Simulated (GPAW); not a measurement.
# O K-edge XANES of Li2O (Fm-3m), part 2 of 4

Aim: the dependence of the O K near-edge features of Li2O (Fm-3m) on volume.

GPAW 26.7.0; X-ray absorption from dipole matrix elements to empty bands, plane-wave PAW LDA.

So far. Step 2 (The field without a hole): The mesh shows a gap of 4.90 eV, so the hole is first treated in a charged cell, without the excited electron.

### 4. Spectrum with FCH, O atom 1

The holes are 5.6 Å apart. In GPAW the data set carries the hole's charge, so charge=0 means a charged cell and charge=-1 a neutral one. The excited electron is left out and a uniform background balances the charge. After the field has converged, empty bands are computed with the density fixed and the dipole matrix elements are summed.

The absorber has 8 Li at 2.00 Å (cubic, site symmetry m-3m).

The input, xas.py:

```python
import numpy as np
from ase import Atoms
from ase.parallel import parprint, paropen
from gpaw import GPAW, PW, FermiDirac, Mixer, MixerDif, setup_paths
from gpaw.test import gen
setup_paths.insert(0, '.')
gen('O', name='fch1s', xcname='LDA', corehole=(1, 0, 1), write_xml=True)
from gpaw.mpi import world
world.barrier()

atoms = Atoms('O6Li12',
    cell=[[-2.305, -2.305, -4.61],
     [-2.305, -2.305, 4.61],
     [-2.305, 4.61, 2.305]],
    scaled_positions=[[0, 0, 0],
     [0.66666667, 0, 0.33333333],
     [0.5, 0.5, 0],
     [0.33333333, 0, 0.66666667],
     [0.16666667, 0.5, 0.33333333],
     [0.83333333, 0.5, 0.66666667],
     [0.875, 0.625, 0],
     [0.54166667, 0.625, 0.33333333],
     [0.375, 0.125, 0],
     [0.20833333, 0.625, 0.66666667],
     [0.04166667, 0.125, 0.33333333],
     [0.70833333, 0.125, 0.66666667],
     [0.625, 0.875, 0],
     [0.29166667, 0.875, 0.33333333],
     [0.125, 0.375, 0],
     [0.95833333, 0.875, 0.66666667],
     [0.79166667, 0.375, 0.33333333],
     [0.45833333, 0.375, 0.66666667]],
    pbc=True)
atoms.calc = calc = GPAW(legacy_gpaw=True, mode=PW(500, force_complex_dtype=True), xc='LDA', setups={0: 'fch1s'},
    kpts={'size': (4, 3, 4), 'gamma': True}, occupations=FermiDirac(0.02),
    charge=0, mixer=Mixer(0.1, 5, 50), maxiter=150,
    convergence={'density': 0.0001, 'eigenstates': 1e-6}, txt='scf.txt')
energy = atoms.get_potential_energy() + calc.get_reference_energy()
ef = calc.get_fermi_level()
out = dict(energy=energy, fermi=ef, forces=atoms.get_forces().tolist())
parprint(f'all-electron energy {energy:.4f} eV, Fermi level {ef:.4f} eV')
ev = np.array([[calc.get_eigenvalues(k, s) for k in range(len(calc.get_ibz_k_points()))] for s in range(calc.get_number_of_spins())])
out['homo'], out['lumo'], out['counts'] = ev[ev < ef].max(), ev[ev > ef].min(), sorted(set((ev < ef).sum((0, 2)).tolist()))
out['filled'] = (ev[:, 0] < ef).sum(1).tolist()

from ase.units import Ha
from gpaw.xas import dipole_matrix_elements
nb = int(calc.get_number_of_electrons() / 2) + 90
top, nb = nb, nb + 8 + nb // 12
nscf = calc.fixed_density(kpts={'size': (5, 5, 5), 'gamma': True}, nbands=nb,
    convergence={'bands': top, 'eigenstates': 5e-3}, maxiter=60, txt='nscf.txt')
cell = atoms.cell.array
ops = [cell.T @ U.T @ np.linalg.inv(cell.T) for U in nscf.wfs.kd.symmetry.op_scc]
filled = [24]  # bands filled in the ground state, by spin
E = np.arange(-6, 34, 0.1)
fwhm = np.interp(E, [4, 25], [0.9, 3.5])
Y, X, zero, highest = 0, 0, 1e9, 1e9
for spin in range(nscf.get_number_of_spins()):
    wfs = nscf.wfs
    mine = wfs.bd.get_slice()  # this rank's bands
    A = dipole_matrix_elements(wfs.setups[0])
    eps = np.zeros((wfs.kd.nibzkpts, nb))
    d = np.zeros((3, A.shape[1], wfs.kd.nibzkpts, nb), complex)
    for kpt in wfs.kpt_u:
        if kpt.s == spin and 0 in kpt.P_ani:
            eps[kpt.k, mine] = kpt.eps_n * Ha
            d[:, :, kpt.k, mine] = (kpt.weight * wfs.nspins / 2) ** 0.5 * np.inner(A, kpt.P_ani[0])
    world.sum(eps)
    world.sum(d)
    T = np.einsum('amkn,bmkn->abkn', d, d.conj()).real
    T = sum(np.einsum('ai,ijkn,bj->abkn', R, T, R) for R in ops) / len(ops)
    empty = np.ones_like(eps, bool) & (np.arange(nb) >= filled[spin])
    zero, highest = min(zero, eps[empty].min()), min(highest, eps[:, top - 1].min())
    lines = [(eps, T, empty)] if spin == 0 else lines + [(eps, T, empty)]
for eps, T, empty in lines:
    f = np.einsum('aakn->akn', T).reshape(3, -1)
    x = eps.ravel() - zero
    w = np.interp(x, E, fwhm) / 2.35482
    g = np.exp(-0.5 * ((E[:, None] - x) / w) ** 2) / (w * (2 * np.pi) ** 0.5)
    Y = Y + (f * empty.ravel()) @ g.T
    X = X + (f * ~empty.ravel()) @ g.T
out.update(E=E.round(2).tolist(), xas=Y.tolist(), xes=X.tolist(), zero=zero, valid=highest - zero, nk=len(eps), nb=nb)
for i in range(0, len(E), 10):
    parprint(f'{E[i]:7.2f}', *(f'{v:10.3e}' for v in Y[:, i]))
import json
with paropen('out.json', 'w') as f:
    json.dump(out, f)
```

Launch:

```
$ OMP_NUM_THREADS=1 mpirun -n 4 gpaw python xas.py
```

Numbers of over 12 decimals in the logs are rounded to 6 here.

Log:

```text
Input parameters:
  convergence: {density: 0.0001,
                eigenstates: 1e-06}
  kpts: {gamma: True,
         size: (4, 3, 4)}
  maxiter: 150
  mixer: {backend: pulay,
          beta: 0.1,
          method: separate,
          nmaxold: 5,
          weight: 50}
  mode: {ecut: 500.0,
         force_complex_dtype: True,
         name: pw}
  occupations: {fixmagmom: False,
                name: fermi-dirac,
                width: 0.02}
  setups: {0: fch1s}

Initialize ...

[... PAW data sets ...]

Reference energy: -14012.087232  # eV

Spin-paired calculation

[... convergence settings ...]
Symmetries present (total): 4
  [... symmetry matrices ...]

48 k-points: 4 x 3 x 4 Monkhorst-Pack grid + [1/8,0.000000,1/8]
17 k-points in the irreducible part of the Brillouin zone
       k-points in crystal coordinates                weights
   0:     0.00000000    0.00000000    0.00000000          1/48
   1:     0.00000000    0.00000000    0.25000000          2/48
   2:     0.00000000    0.00000000    0.50000000          1/48
   3:     0.00000000    0.33333333    0.00000000          2/48
   4:     0.00000000    0.33333333    0.25000000          4/48
   5:     0.00000000    0.33333333    0.50000000          2/48
   6:     0.25000000   -0.33333333    0.00000000          4/48
   7:     0.25000000   -0.33333333    0.50000000          4/48
   8:     0.25000000    0.00000000    0.00000000          4/48
   9:     0.25000000    0.00000000    0.50000000          4/48
          ...
  16:     0.50000000    0.33333333    0.50000000          4/48

Wave functions: Plane wave expansion
  Cutoff energy: 500.000 eV
  Number of coefficients (min, max): 3710, 3747
  Pulay-stress correction: 0.000000 eV/Ang^3 (de/decut=0.000000)
  Using FFTW library
  Wavefunction extrapolation:
    Improved wavefunction reuse through dual PAW basis

Occupation numbers: Fermi-Dirac:
  width: 0.0200  # eV

Eigensolver
   Davidson(niter=2)

Densities:
  Coarse grid: 30*30*30 grid
  Fine grid: 60*60*60 grid
  Total Charge: 1.000000

Density mixing:
  Method: separate
  Backend: pulay
  Linear mixing parameter: 0.1
  old densities: 5
  Width of damping distribution: 1.1
  Damping of long wavelength oscillations: 50

[... Hamiltonian set-up ...]
Number of atoms: 18
Number of atomic orbitals: 72
Number of bands in calculation: 33
Number of valence electrons: 48
Bands to converge: occupied

... initialized

Initializing position-dependent things.

Density initialized from atomic densities
Creating initial wave functions:
  33 bands from LCAO basis set

                Li

              Li
                LiO  Li
                   O
         Li O Li    Li O
             Li Li
              LiO   Li
                  O
             Li

Atomic positions and initial magnetic moments

Positions:
   0 O      0.000000    0.000000    0.000000    ( 0.0000,  0.0000,  0.0000)
   1 O     -2.305000   -0.000000   -2.305000    ( 0.0000,  0.0000,  0.0000)
   2 O     -2.305000   -2.305000    0.000000    ( 0.0000,  0.0000,  0.0000)
   3 O     -2.305000    2.305000    0.000000    ( 0.0000,  0.0000,  0.0000)
   4 O     -2.305000   -0.000000    2.305000    ( 0.0000,  0.0000,  0.0000)
   5 O     -4.610000    0.000000    0.000000    ( 0.0000,  0.0000,  0.0000)
   6 Li    -3.457500   -3.457500   -1.152500    ( 0.0000,  0.0000,  0.0000)
[...]
15 Li    -5.762500   -1.152500    1.152500    ( 0.0000,  0.0000,  0.0000)
  16 Li    -3.457500   -1.152500   -1.152500    ( 0.0000,  0.0000,  0.0000)
  17 Li    -3.457500    1.152500    1.152500    ( 0.0000,  0.0000,  0.0000)

Unit cell:
           periodic     x           y           z      points  spacing
  1. axis:    yes   -2.305000   -2.305000   -4.610000    30     0.1558
  2. axis:    yes   -2.305000   -2.305000    4.610000    30     0.1774
  3. axis:    yes   -2.305000    4.610000    2.305000    30     0.1630

  Lengths:   5.646074   5.646074   5.646074
  Angles:   80.405932 120.000000 109.471221

Effective grid spacing dv^(1/3) = 0.1759

iter:   1  -117.870928
iter:   2  -115.580482   -1.44  -0.83
iter:   3  -112.742235   -1.28  -0.91
iter:   4  -112.437266   -2.30  -1.11
iter:   5  -112.407611   -2.09  -1.32
iter:   6  -112.356365   -2.50  -1.97
iter:   7  -112.352189   -4.21  -2.20
iter:   8  -112.383863   -2.87  -2.32
iter:   9  -112.387149   -4.36  -1.91
iter:  10  -112.412913   -3.87  -1.88
iter:  11  -112.342902   -2.61  -1.78
iter:  12  -112.343214   -3.96  -2.67
iter:  13  -112.345076c  -3.72  -2.82
iter:  14  -112.342463c  -4.16  -2.54
iter:  15  -112.342515c  -4.77  -3.28
iter:  16  -112.342404c  -5.33  -3.24
iter:  17  -112.342403c  -7.35c -4.03c

Converged after 17 iterations.

Dipole moment: (0.000000, -0.000000, 0.000000) |e|*Ang

Energy contributions relative to reference atoms: (reference = -14012.087232)

Kinetic:        +87.618056
Potential:      -94.530935
External:        +0.000000
XC:            -105.514814
Entropy (-ST):   -0.000000
Local:           +0.085290
SIC:             +0.000000
--------------------------
Free energy:   -112.342403
Extrapolated:  -112.342403

Showing only first 2 kpts
 Kpt  Band  Eigenvalues  Occupancy
  0    22      1.35894    2.00000
  0    23      1.36489    2.00000
  0    24      6.06198    0.00000
  0    25      7.96325    0.00000

  1    22      1.09592    2.00000
  1    23      1.26602    2.00000
  1    24      6.41516    0.00000
[...]
Fermi level: 2.80696

Gap: 4.493 eV
Transition (v -> c):
  (s=0, k=0, n=23, [0.00, 0.00, 0.00]) -> (s=0, k=2, n=24, [0.00, 0.00, 0.50])
Direct/indirect transitions are different
Direct gap: 4.626 eV
Transition at: (s=0, k=2, n=23, [0.00, 0.00, 0.50])

Forces in eV/Ang:
  0 O     0.00000    0.00000    0.00000
  1 O    -0.00591    0.00591    0.00000
  2 O     0.00000    0.00000    0.00000
  3 O     0.00591   -0.00591    0.00000
  4 O     0.34506   -0.34506    0.00000
  5 O    -0.34506    0.34506    0.00000
  6 Li    0.61894    0.61894   -0.58821
[...]
15 Li    0.60906   -0.48098   -0.61860
 16 Li   -0.07805   -0.05101    0.07819
 17 Li   -0.05101   -0.07805    0.07819
Scalar-relativistic atomic LDA calculation for O (Oxygen, Z=8)
Core hole in 1s state (1s occupation: 1.0)
300 radial gridpoints.
|------------------------------------------------|
|------------------------------------------------|
[... the atom generator's iteration count ...]

Energy contributions:
-------------------------
Kinetic:      +54.046737
XC:            -5.876031
Potential:   -102.458324
-------------------------
Total:        -54.287618

state      eigenvalue         ekin         rmax
-----------------------------------------------
1s^1.0 :   -21.731873    30.611423        0.127
2s^2.0 :    -1.594915     4.066245        0.801
2p^4.0 :    -1.067100     3.825706        0.682
-----------------------------------------------
(units: Bohr and Hartree)

Generating PAW setup
Kinetic energy of the core from tauc = 30.636371
Cutoffs:
rc(s)=1.300
rc(p)=1.130
rc(d)=1.170
rc(vbar)=1.300
rc(comp)=1.260
rc(nct)=1.300

Kinetic energy of the core states: 30.611423
Charge: 1.0
Core electrons: 1.0
Valence electrons: 6.0
Pseudo-core charge: 0.000198
Shape function alpha=6.299
Pseudo-electron charge 5.280306
state    eigenvalue         norm
--------------------------------
2s(2) :    -1.594915     1.065643
*s    :    -0.594915
2p(4) :    -1.067100     0.787205
*p    :    -0.067100
*d    :     0.000000
--------------------------------

Diagonalizing with gridspacing h=0.050

state   all-electron     PAW
-------------------------------
2s:      -1.594915    -1.596334
2p:      -1.067100    -1.073375
*d:                   -0.060686
*f:                   -0.013559
-------------------------------
all-electron energy -14124.4296 eV, Fermi level 2.8070 eV
[...]
31.00  3.954e-05  3.954e-05  3.989e-05
  32.00  3.908e-05  3.908e-05  3.927e-05
  33.00  3.798e-05  3.798e-05  3.819e-05
```

Run time: 79 s. Hardware: 4 MPI ranks of Arm Neoverse V2, shared host; peak memory 0.42 GiB; 5.3 min of CPU time.

The O K spectrum, O atom 1, full core hole (charged cell) (energy from the lowest empty level; intensity scaled to a mean of 1 over the first 20 eV):

```
E (eV)  intensity
  -2.0       0.00
  -1.5       0.00
  -1.0       0.00
  -0.5       0.01
   0.0       0.07
   0.5       0.31
   1.0       0.87
   1.5       1.90
   2.0       2.49
   2.5       2.08
   3.0       1.40
   3.5       0.58
   4.0       0.15
   4.5       0.20
   5.0       0.67
   5.5       1.52
   6.0       2.41
   6.5       3.15
   7.0       3.40
   7.5       2.85
   8.0       2.00
   8.5       1.31
   9.0       0.89
   9.5       0.59
  10.0       0.33
  10.5       0.19
  11.0       0.18
  11.5       0.23
  12.0       0.31
  12.5       0.39
  13.0       0.43
  13.5       0.42
  14.0       0.38
  14.5       0.34
  15.0       0.34
  15.5       0.40
  16.0       0.53
  16.5       0.70
  17.0       0.85
  17.5       0.93
  18.0       0.92
  18.5       0.89
  19.0       0.88
  19.5       0.94
  20.0       1.05
  20.5       1.16
  21.0       1.20
  21.5       1.14
  22.0       0.99
  22.5       0.81
  23.0       0.63
  23.5       0.50
  24.0       0.42
  24.5       0.39
  25.0       0.38
  25.5       0.39
  26.0       0.41
  26.5       0.44
  27.0       0.46
  27.5       0.49
  28.0       0.51
  28.5       0.53
  29.0       0.54
  29.5       0.55
  30.0       0.56
```

Main maxima below 24 eV (height): 2.0 eV (2.49), 6.9 eV (3.42), 13.2 eV (0.44) and 21.0 eV (1.20). A K edge sees empty p states on the absorber.

The hole costs E(hole) − E(ground) = 530.16 eV, and the lowest empty level of the hole cell on the spectrum's mesh lies at 5.99 eV, which puts the zero at 536.15 eV. One term is added: -8.83 eV, since the hole is spin-paired here and a spin-polarised one costs that much less in the free atom (computed apart). The photon energy is then 527.32 eV. The functional and the charged cell's background leave an error in such absolute values: in the free atom LDA prices this hole 4.1 eV below PBE (computed apart), and PBE is itself good to a few eV.

### 5. Reference energy of the supercell

The cell changes for the next run, so it gets a reference energy of its own.

The cell differs from the one that the last finished run ended in (a 5.646 → 5.531 Å, b 5.646 → 5.531 Å, c 5.646 → 5.531 Å).

The input, scf.py:

```python
import numpy as np
from ase import Atoms
from ase.parallel import parprint, paropen
from gpaw import GPAW, PW, FermiDirac, Mixer, MixerDif, setup_paths
from gpaw.test import gen
setup_paths.insert(0, '.')
gen('O', name='nch1s', xcname='LDA', corehole=(1, 0, 0), write_xml=True)
from gpaw.mpi import world
world.barrier()

atoms = Atoms('O6Li12',
    cell=[[-2.25794598, -2.25794598, -4.51589196],
     [-2.25794598, -2.25794598, 4.51589196],
     [-2.25794598, 4.51589196, 2.25794598]],
    scaled_positions=[[0, 0, 0],
     [0.66666667, 0, 0.33333333],
     [0.5, 0.5, 0],
     [0.33333333, 0, 0.66666667],
     [0.16666667, 0.5, 0.33333333],
     [0.83333333, 0.5, 0.66666667],
     [0.875, 0.625, 0],
     [0.54166667, 0.625, 0.33333333],
     [0.375, 0.125, 0],
     [0.20833333, 0.625, 0.66666667],
     [0.04166667, 0.125, 0.33333333],
     [0.70833333, 0.125, 0.66666667],
     [0.625, 0.875, 0],
     [0.29166667, 0.875, 0.33333333],
     [0.125, 0.375, 0],
     [0.95833333, 0.875, 0.66666667],
     [0.79166667, 0.375, 0.33333333],
     [0.45833333, 0.375, 0.66666667]],
    pbc=True)
atoms.calc = calc = GPAW(legacy_gpaw=True, mode=PW(500, force_complex_dtype=True), xc='LDA', setups={0: 'nch1s'},
    kpts={'size': (4, 3, 4), 'gamma': True}, occupations=FermiDirac(0.02),
    charge=0, mixer=Mixer(0.1, 5, 50), maxiter=150,
    convergence={'density': 0.0001, 'eigenstates': 1e-6}, txt='scf.txt')
energy = atoms.get_potential_energy() + calc.get_reference_energy()
ef = calc.get_fermi_level()
out = dict(energy=energy, fermi=ef, forces=atoms.get_forces().tolist())
parprint(f'all-electron energy {energy:.4f} eV, Fermi level {ef:.4f} eV')
ev = np.array([[calc.get_eigenvalues(k, s) for k in range(len(calc.get_ibz_k_points()))] for s in range(calc.get_number_of_spins())])
out['homo'], out['lumo'], out['counts'] = ev[ev < ef].max(), ev[ev > ef].min(), sorted(set((ev < ef).sum((0, 2)).tolist()))
out['filled'] = (ev[:, 0] < ef).sum(1).tolist()
import json
with paropen('out.json', 'w') as f:
    json.dump(out, f)
```

Launch:

```
$ OMP_NUM_THREADS=1 mpirun -n 4 gpaw python scf.py
```

Log:

```text
Input parameters:
  convergence: {density: 0.0001,
                eigenstates: 1e-06}
  kpts: {gamma: True,
         size: (4, 3, 4)}
  maxiter: 150
  mixer: {backend: pulay,
          beta: 0.1,
          method: separate,
          nmaxold: 5,
          weight: 50}
  mode: {ecut: 500.0,
         force_complex_dtype: True,
         name: pw}
  occupations: {fixmagmom: False,
                name: fermi-dirac,
[...]
--------------------------------
2s(2) :    -0.872866     1.079797
*s    :     0.127134
2p(4) :    -0.337925     0.876472
*p    :     0.662075
*d    :     0.000000
--------------------------------

Diagonalizing with gridspacing h=0.050

state   all-electron     PAW
-------------------------------
2s:      -0.872866    -0.873954
2p:      -0.337925    -0.341740
*d:                    0.050276
*f:                    0.077289
-------------------------------
all-electron energy -14654.6141 eV, Fermi level 2.7833 eV
[key lines of the parts left out:]
Converged after 10 iterations.
Dipole moment: (-0.000000, -0.000000, 0.000000) |e|*Ang
Free energy:    -91.860119
Fermi level: 2.78331
```

Run time: 13 s. Hardware: 4 MPI ranks; peak memory 0.27 GiB.

Reference energy: -14654.614 eV with the cores included.

### 6. Spectrum with FCH, O atom 1

Shorter bonds are expected to push antibonding states and scattering resonances up, and longer ones down; the cell is scaled to test that.

Changed against the first core-hole run: volume scale from 1 to 0.94.

Changes to xas.py since step 4:

```diff
@@ -11,5 +11,5 @@
 atoms = Atoms('O6Li12',
-    cell=[[-2.305, -2.305, -4.61],
-     [-2.305, -2.305, 4.61],
-     [-2.305, 4.61, 2.305]],
+    cell=[[-2.25794598, -2.25794598, -4.51589196],
+     [-2.25794598, -2.25794598, 4.51589196],
+     [-2.25794598, 4.51589196, 2.25794598]],
     scaled_positions=[[0, 0, 0],
@@ -47,3 +47,3 @@
 from gpaw.xas import dipole_matrix_elements
-nb = int(calc.get_number_of_electrons() / 2) + 90
+nb = int(calc.get_number_of_electrons() / 2) + 85
 top, nb = nb, nb + 8 + nb // 12
```

Launch:

```
$ OMP_NUM_THREADS=1 mpirun -n 4 gpaw python xas.py
```

Log:

```text
Input parameters:
  convergence: {density: 0.0001,
                eigenstates: 1e-06}
  kpts: {gamma: True,
         size: (4, 3, 4)}
  maxiter: 150
  mixer: {backend: pulay,
          beta: 0.1,
          method: separate,
          nmaxold: 5,
          weight: 50}
  mode: {ecut: 500.0,
         force_complex_dtype: True,
         name: pw}
  occupations: {fixmagmom: False,
                name: fermi-dirac,
[...]
*p    :    -0.067100
*d    :     0.000000
--------------------------------

Diagonalizing with gridspacing h=0.050

state   all-electron     PAW
-------------------------------
2s:      -1.594915    -1.596334
2p:      -1.067100    -1.073375
*d:                   -0.060686
*f:                   -0.013559
-------------------------------
all-electron energy -14124.7968 eV, Fermi level 3.2966 eV
[...]
32.00  3.943e-05  3.943e-05  3.980e-05
  33.00  3.922e-05  3.922e-05  3.941e-05
[key lines of the parts left out:]
Converged after 20 iterations.
Dipole moment: (-0.000000, -0.000000, 0.000000) |e|*Ang
Free energy:   -112.709545
Fermi level: 3.29658
```

Run time: 69 s. Hardware: 4 MPI ranks; peak memory 0.41 GiB.

```
E (eV)  first run  this run
  -2.0       0.00      0.00
  -1.0       0.00      0.00
   0.0       0.07      0.05
   1.0       0.87      0.65
   2.0       2.49      2.46
   3.0       1.40      1.71
   4.0       0.15      0.29
   5.0       0.67      0.27
   6.0       2.41      1.82
   7.0       3.40      3.34
   8.0       2.00      2.60
   9.0       0.89      1.30
  10.0       0.33      0.69
  11.0       0.18      0.24
  12.0       0.31      0.22
  13.0       0.43      0.38
  14.0       0.38      0.43
  15.0       0.34      0.35
  16.0       0.53      0.35
  17.0       0.85      0.61
  18.0       0.92      0.91
  19.0       0.88      0.94
  20.0       1.05      0.90
  21.0       1.20      1.08
  22.0       0.99      1.20
  23.0       0.63      0.98
  24.0       0.42      0.64
  25.0       0.38      0.43
  26.0       0.41      0.38
  27.0       0.46      0.41
  28.0       0.51      0.45
  29.0       0.54      0.50
```

Against the first run the r.m.s. difference is 21 %. A shift of +0.2 eV leaves 12 %. The highest intensity below 16 eV goes from 6.9 eV (3.42) to 7.2 eV (3.39).

The photon energy of the zero moves by +0.12 eV.

(Continued in part 3 of 4.)

[Banner, clock and machine lines of the logs are left out without a mark of their own.]

[Logs are printed without paths, hosts, clocks, repeated set-up lines and the standing remarks that a program may print on its own settings, such as how far it seeks lower states.]

[Hosts, paths, dates, database ids (printed as entryN), source tags and the programs' standing remarks are cut or masked in the printed files.]

[Lists of maxima count a maximum above −3 eV only where it reaches 4 % of the highest in the window and stands out from its surroundings by 2 % of it (1.5 % where it reaches 55 %); shoulders and weaker maxima are passed over, and of the rest the first, up to two pre-edge ones and the few strongest are named.]
